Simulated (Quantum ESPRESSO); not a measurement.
# GaAs (F-43m): a volume series of phonon spectra, part 3 of 6

Wanted: mode Grüneisen parameters of GaAs and a free-energy fit over volumes.

Experimental results on record:
- volume expansion coefficient 16.2 1e-6/K, heat capacity C_P per formula unit 46.8 J/mol/K and bulk modulus 74.8 GPa near room temperature (given in “High-Throughput Prediction of Finite-Temperature Properties using the Quasi-Harmonic Approximation”, 2016, arXiv:1603.06924)

Quantum ESPRESSO 7.5; DFT LDA, scalar-relativistic, plane waves, GBRV ultrasoft pseudopotentials.

So far. Step 2 (Probe on a coarse mesh): The start is under -2.4 GPa at this level and looks like an insulator or semiconductor on this mesh. Step 3 (Relaxation): After the last step pw.x solved the final cell once more on a basis chosen for it, which moves the energy without moving the atoms.

### 4. Ground state at this cell

A tight ground state at this cell gives the energy of this member; its pressure is the stress at this cutoff, which can carry an offset from the finite basis.

scf.in

```
&CONTROL
  calculation = 'scf'
  prefix      = 'x'
  outdir      = './tmp'
  pseudo_dir  = './pseudo'
  tprnfor     = .true.
  tstress     = .true.
/
&SYSTEM
  ibrav       = 0
  nat         = 2
  ntyp        = 2
  ecutwfc     = 45.0
  ecutrho     = 270.0
  occupations = 'smearing'
  smearing    = 'gaussian'
  degauss     = 0.002
/
&ELECTRONS
  conv_thr         = 1.0d-12
  mixing_beta      = 0.7
  electron_maxstep = 100
/
ATOMIC_SPECIES
 Ga     69.7230  Ga.upf
 As     74.9216  As.upf
CELL_PARAMETERS angstrom
     0.000000000    2.801829533    2.801829533
     2.801829533    0.000000000    2.801829533
     2.801829533    2.801829533    0.000000000
ATOMIC_POSITIONS crystal
 Ga     0.000000000   0.000000000   0.000000000
 As     0.250000000   0.250000000   0.250000000
K_POINTS automatic
 12 12 12 0 0 0
```

Started as:

```sh
OMP_NUM_THREADS=1 mpirun -n 8 pw.x -nk 8 -in scf.in > scf.out
```

The log of the run:

```text
[banner, memory and clock lines left out]
Program PWSCF v.7.5

     Message from routine setup:
     using ibrav=0 with symmetry is DISCOURAGED, use correct ibrav instead

     G-vector sticks info

     bravais-lattice index     =            0
     lattice parameter (alat)  =       7.4878  a.u.
     unit-cell volume          =     296.8600 (a.u.)^3
     number of atoms/cell      =            2
     number of atomic types    =            2
     number of electrons       =        24.00
     number of Kohn-Sham states=           16
     kinetic-energy cutoff     =      45.0000  Ry
     charge density cutoff     =     270.0000  Ry
     scf convergence threshold =      1.0E-12
     mixing beta               =       0.7000
     number of iterations used =            8  plain     mixing
     Exchange-correlation= SLA  PZ   NOGX NOGC
                           (   1   1   0   0   0   0   0)

     celldm(1)=   7.487823  celldm(2)=   0.000000  celldm(3)=   0.000000
     celldm(4)=   0.000000  celldm(5)=   0.000000  celldm(6)=   0.000000

     crystal axes: (cart. coord. in units of alat)
               a(1) = (   0.000000   0.707107   0.707107 )
               a(2) = (   0.707107   0.000000   0.707107 )
               a(3) = (   0.707107   0.707107   0.000000 )

     reciprocal axes: (cart. coord. in units 2 pi/alat)
               b(1) = ( -0.707107  0.707107  0.707107 )
               b(2) = (  0.707107 -0.707107  0.707107 )
               b(3) = (  0.707107  0.707107 -0.707107 )

     PseudoPot. # 1 for Ga read from file:
     ./pseudo/Ga.upf
     Pseudo is Ultrasoft + core correction, Zval = 19.0
     Using radial grid of  871 points,  6 beta functions with:
                l(1) =   0
                l(2) =   0
                l(3) =   1
                l(4) =   1
                l(5) =   2
                l(6) =   2
     Q(r) pseudized with  8 coefficients,  rinner =    1.250   1.250   1.250
                                                       1.250   1.250

     PseudoPot. # 2 for As read from file:
     ./pseudo/As.upf
     Pseudo is Ultrasoft + core correction, Zval =  5.0
     Using radial grid of  875 points,  6 beta functions with:
                l(1) =   0
                l(2) =   0
                l(3) =   1
                l(4) =   1
                l(5) =   2
                l(6) =   2
     Q(r) pseudized with  8 coefficients,  rinner =    1.300   1.300   1.300
                                                       1.300   1.300

     atomic species   valence    mass     pseudopotential
     Ga               19.00    69.72300     Ga( 1.00)
     As                5.00    74.92160     As( 1.00)

     24 Sym. Ops. (no inversion) found

   Cartesian axes

     site n.     atom                  positions (alat units)
         1        Ga     tau(   1) = (   0.0000000   0.0000000   0.0000000  )
         2        As     tau(   2) = (   0.3535534   0.3535534   0.3535534  )

     number of k points=    72  Gaussian smearing, width (Ry)=  0.0020
                       cart. coord. in units 2pi/alat
        k(    1) = (   0.0000000   0.0000000   0.0000000), wk =   0.0011574
        k(    2) = (   0.0589256   0.0589256  -0.0589256), wk =   0.0092593
        k(    3) = (   0.1178511   0.1178511  -0.1178511), wk =   0.0092593
        k(    4) = (   0.1767767   0.1767767  -0.1767767), wk =   0.0092593
        k(    5) = (   0.2357023   0.2357023  -0.2357023), wk =   0.0092593
        k(    6) = (   0.2946278   0.2946278  -0.2946278), wk =   0.0092593
        k(    7) = (  -0.3535534  -0.3535534   0.3535534), wk =   0.0046296
        k(    8) = (   0.1178511   0.0000000  -0.0000000), wk =   0.0069444
        k(    9) = (   0.1767767   0.0589256  -0.0589256), wk =   0.0277778
        k(   10) = (   0.2357023   0.1178511  -0.1178511), wk =   0.0277778
        k(   11) = (   0.2946278   0.1767767  -0.1767767), wk =   0.0277778
        k(   12) = (   0.3535534   0.2357023  -0.2357023), wk =   0.0277778
        k(   13) = (  -0.2946278  -0.4124790   0.4124790), wk =   0.0277778
        k(   14) = (  -0.2357023  -0.3535534   0.3535534), wk =   0.0277778
        k(   15) = (  -0.1767767  -0.2946278   0.2946278), wk =   0.0277778
        k(   16) = (  -0.1178511  -0.2357023   0.2357023), wk =   0.0277778
[...]
k(   65) = (  -0.2357023  -0.4714045   0.7071068), wk =   0.0277778
        k(   66) = (  -0.1767767  -0.4124790   0.6481812), wk =   0.0555556
        k(   67) = (  -0.1178511  -0.3535534   0.5892557), wk =   0.0277778
        k(   68) = (  -0.1178511  -0.4714045   0.7071068), wk =   0.0277778
        k(   69) = (  -0.0589256  -0.4124790   0.6481812), wk =   0.0555556
        k(   70) = (   0.0000000  -0.3535534   0.5892557), wk =   0.0277778
        k(   71) = (  -0.7071068   0.2357023   0.0000000), wk =   0.0138889
        k(   72) = (  -0.7071068   0.3535534   0.0000000), wk =   0.0069444

     Dense  grid:    22219 G-vectors     FFT dimensions: (  40,  40,  40)

     Smooth grid:    12039 G-vectors     FFT dimensions: (  32,  32,  32)

     Initial potential from superposition of free atoms

     starting charge      22.9998, renormalised to      24.0000
     Starting wfcs are   16 randomized atomic wfcs

     per-process dynamical memory:    27.0 Mb

     Self-consistent Calculation

     iteration #  1     ecut=    45.00 Ry     beta= 0.70
     Davidson diagonalization with overlap
     ethr =  1.00E-02,  avg # of iterations =  4.1

     total energy              =    -450.32831647 Ry
     estimated scf accuracy    <       6.81832728 Ry

     iteration #  2     ecut=    45.00 Ry     beta= 0.70
     Davidson diagonalization with overlap
     ethr =  1.00E-02,  avg # of iterations =  3.0

     total energy              =    -454.05812760 Ry
     estimated scf accuracy    <       6.87374996 Ry

     iteration #  3     ecut=    45.00 Ry     beta= 0.70
     Davidson diagonalization with overlap
     ethr =  1.00E-02,  avg # of iterations =  2.0

     total energy              =    -454.85781135 Ry
     estimated scf accuracy    <       0.43259494 Ry

     iteration #  4     ecut=    45.00 Ry     beta= 0.70
     Davidson diagonalization with overlap
     ethr =  1.80E-03,  avg # of iterations =  1.0

     total energy              =    -454.80239831 Ry
     estimated scf accuracy    <       0.14027206 Ry

     iteration #  5     ecut=    45.00 Ry     beta= 0.70
     Davidson diagonalization with overlap
     ethr =  5.84E-04,  avg # of iterations =  2.0

     total energy              =    -454.82508822 Ry
     estimated scf accuracy    <       0.00303451 Ry

[...]
-5.6690   7.3157   7.3157   7.3157   7.8061  11.0066  11.0066  11.0066

          k = 0.0589 0.0589-0.0589 (  1462 PWs)   bands (ev):

   -86.6738 -86.6737 -86.6737  -7.5778  -7.5687  -7.5687  -7.4837  -7.4837
    -5.5836   6.0615   7.1960   7.1960   8.6643  11.1624  11.1828  11.1828

          k = 0.1179 0.1179-0.1179 (  1495 PWs)   bands (ev):

   -86.6745 -86.6739 -86.6739  -7.5966  -7.5639  -7.5639  -7.4838  -7.4838
    -5.3349   4.5236   6.9165   6.9165   8.9113  11.5739  11.5739  11.9777

          k = 0.1768 0.1768-0.1768 (  1507 PWs)   bands (ev):

   -86.6745 -86.6742 -86.6742  -7.6198  -7.5581  -7.5581  -7.4832  -7.4832
    -4.9470   3.0566   6.6075   6.6075   8.7039  11.8967  11.8967  13.2673

          k = 0.2357 0.2357-0.2357 (  1501 PWs)   bands (ev):

   -86.6744 -86.6741 -86.6741  -7.6410  -7.5531  -7.5531  -7.4817  -7.4817
    -4.4709   1.7777   6.3509   6.3509   8.4576  11.9885  11.9885  14.5439

          k = 0.2946 0.2946-0.2946 (  1498 PWs)   bands (ev):

   -86.6744 -86.6741 -86.6741  -7.6555  -7.5501  -7.5501  -7.4800  -7.4800
    -4.0212   0.8354   6.1860   6.1860   8.2912  11.9465  11.9465  14.9592

          k =-0.3536-0.3536 0.3536 (  1502 PWs)   bands (ev):

   -86.6747 -86.6740 -86.6740  -7.6606  -7.5491  -7.5491  -7.4792  -7.4792
    -3.8187   0.4670   6.1295   6.1295   8.2338  11.9155  11.9155  14.9397

          k = 0.1179 0.0000-0.0000 (  1471 PWs)   bands (ev):

   -86.6740 -86.6737 -86.6737  -7.5821  -7.5670  -7.5670  -7.4850  -7.4826
    -5.5552   6.0151   6.9643   6.9643   9.0742  10.6255  11.4952  11.4952

          k = 0.1768 0.0589-0.0589 (  1491 PWs)   bands (ev):

[...]
k = 0.2357 0.1179-0.1179 (  1505 PWs)   bands (ev):

[...]
k = 0.2946 0.1768-0.1768 (  1505 PWs)   bands (ev):

[...]
k = 0.3536 0.2357-0.2357 (  1512 PWs)   bands (ev):

[...]
k =-0.2946-0.4125 0.4125 (  1508 PWs)   bands (ev):

[...]
k =-0.2357-0.3536 0.3536 (  1506 PWs)   bands (ev):

[...]
k =-0.1768-0.2946 0.2946 (  1507 PWs)   bands (ev):

[...]
k =-0.1179-0.2357 0.2357 (  1507 PWs)   bands (ev):

[...]
k =-0.0589-0.1768 0.1768 (  1499 PWs)   bands (ev):

[...]
k =-0.0000-0.1179 0.1179 (  1496 PWs)   bands (ev):

[...]
k = 0.2357 0.0000-0.0000 (  1507 PWs)   bands (ev):

[...]
k = 0.2946 0.0589-0.0589 (  1504 PWs)   bands (ev):

[...]
k = 0.3536 0.1179-0.1179 (  1516 PWs)   bands (ev):

[...]
k = 0.4125 0.1768-0.1768 (  1509 PWs)   bands (ev):

[...]
k =-0.2357-0.4714 0.4714 (  1517 PWs)   bands (ev):

[...]
k =-0.1768-0.4125 0.4125 (  1510 PWs)   bands (ev):

[...]
k =-0.1179-0.3536 0.3536 (  1509 PWs)   bands (ev):

[...]
k =-0.0589-0.2946 0.2946 (  1518 PWs)   bands (ev):

[...]
k = 0.0000-0.2357 0.2357 (  1502 PWs)   bands (ev):

[...]
k = 0.3536 0.0000 0.0000 (  1491 PWs)   bands (ev):

[...]
k = 0.4125 0.0589-0.0589 (  1515 PWs)   bands (ev):

[...]
k = 0.4714 0.1179-0.1179 (  1505 PWs)   bands (ev):

[...]
k =-0.1768-0.5303 0.5303 (  1515 PWs)   bands (ev):

[...]
k =-0.1179-0.4714 0.4714 (  1518 PWs)   bands (ev):

[...]
k =-0.0589-0.4125 0.4125 (  1515 PWs)   bands (ev):

[...]
k = 0.0000-0.3536 0.3536 (  1522 PWs)   bands (ev):

[...]
k = 0.4714 0.0000-0.0000 (  1527 PWs)   bands (ev):

[...]
k = 0.5303 0.0589-0.0589 (  1520 PWs)   bands (ev):

[...]
k =-0.1179-0.5893 0.5893 (  1511 PWs)   bands (ev):

[...]
k =-0.0589-0.5303 0.5303 (  1515 PWs)   bands (ev):

[...]
k = 0.5893 0.0000-0.0000 (  1524 PWs)   bands (ev):

[...]
k = 0.0000-0.5893 0.5893 (  1518 PWs)   bands (ev):

[...]
k =-0.7071 0.0000 0.0000 (  1524 PWs)   bands (ev):

[...]
k = 0.2357 0.1179 0.0000 (  1502 PWs)   bands (ev):

[...]
k = 0.2946 0.1768-0.0589 (  1510 PWs)   bands (ev):

[...]
k = 0.3536 0.2357-0.1179 (  1517 PWs)   bands (ev):

[...]
k = 0.3536 0.1179 0.0000 (  1507 PWs)   bands (ev):

[...]
k = 0.4125 0.1768-0.0589 (  1516 PWs)   bands (ev):

[...]
k = 0.0000-0.2357 0.3536 (  1522 PWs)   bands (ev):

[...]
k = 0.4714 0.1179-0.0000 (  1522 PWs)   bands (ev):

[...]
k =-0.1179-0.5893 0.7071 (  1523 PWs)   bands (ev):

[...]
k =-0.0589-0.5303 0.6482 (  1520 PWs)   bands (ev):

[...]
k =-0.0000-0.4714 0.5893 (  1520 PWs)   bands (ev):

[...]
k =-0.7071 0.1179-0.0000 (  1532 PWs)   bands (ev):

[...]
k =-0.2357-0.4714 0.7071 (  1508 PWs)   bands (ev):

[...]
k =-0.1768-0.4125 0.6482 (  1519 PWs)   bands (ev):

[...]
k =-0.1179-0.3536 0.5893 (  1518 PWs)   bands (ev):

[...]
k =-0.1179-0.4714 0.7071 (  1523 PWs)   bands (ev):

[...]
k =-0.0589-0.4125 0.6482 (  1516 PWs)   bands (ev):

   -86.6745 -86.6744 -86.6743  -7.6794  -7.5360  -7.5227  -7.4965  -7.4781
    -3.0607   0.5438   3.4789   4.2405  10.8345  12.0236  13.0044  14.4109

          k = 0.0000-0.3536 0.5893 (  1519 PWs)   bands (ev):

   -86.6745 -86.6745 -86.6743  -7.6768  -7.5383  -7.5243  -7.4944  -7.4795
    -3.1320   0.6232   3.3634   4.4510  11.0655  12.3791  12.6445  14.2987

          k =-0.7071 0.2357 0.0000 (  1522 PWs)   bands (ev):

   -86.6747 -86.6745 -86.6742  -7.6838  -7.5310  -7.5208  -7.5004  -7.4755
    -2.9959   0.4424   3.8279   3.9672  10.4915  10.7224  14.4521  14.7413

          k =-0.7071 0.3536 0.0000 (  1540 PWs)   bands (ev):

   -86.6747 -86.6747 -86.6746  -7.6800  -7.5364  -7.5215  -7.4959  -7.4790
    -2.9794   0.4960   3.6279   3.8159  11.9651  11.9772  12.7153  13.2814

     the Fermi energy is     7.6412 ev

!    total energy              =    -454.82633579 Ry
     estimated scf accuracy    <          4.5E-14 Ry
     smearing contrib. (-TS)   =      -0.00000000 Ry
     internal energy E=F+TS    =    -454.82633579 Ry

     The total energy is F=E-TS. E is the sum of the following terms:
     one-electron contribution =    -404.51989768 Ry
     hartree contribution      =     210.11791500 Ry
     xc contribution           =     -78.91000326 Ry
     ewald contribution        =    -181.51434985 Ry

     convergence has been achieved in  16 iterations

     Forces acting on atoms (cartesian axes, Ry/au):

     atom    1 type  1   force =     0.00000000    0.00000000    0.00000000
     atom    2 type  2   force =     0.00000000   -0.00000000    0.00000000

     Total force =     0.000000     Total SCF correction =     0.000000

     Computing stress (Cartesian axis) and pressure

          total   stress  (Ry/bohr**3)                   (kbar)     P=       -0.37
  -0.00000252  -0.00000000  -0.00000000           -0.37       -0.00       -0.00
  -0.00000000  -0.00000252  -0.00000000           -0.00       -0.37       -0.00
  -0.00000000  -0.00000000  -0.00000252           -0.00       -0.00       -0.37

     XML data file, charge density, pseudopotentials, collected wavefunctions
```

The job ended after 5.2 s (8 MPI ranks of Arm Neoverse V2, shared host).

On a basis chosen for the relaxed cell the pressure is -0.037 GPa, small enough for phonons.

(Continued in part 4 of 6.)

[Logs are printed without paths, hosts, clocks, repeated set-up lines and the standing remarks that a program may print on its own settings, such as how far it seeks lower states.]

[Hosts, paths, dates, database ids (printed as entryN), source tags and the programs' standing remarks are cut or masked in the printed files.]

[A step with changed settings may run another functional than the one named; its input shows which.]

[Of the runs on displaced cells, only some may be shown.]
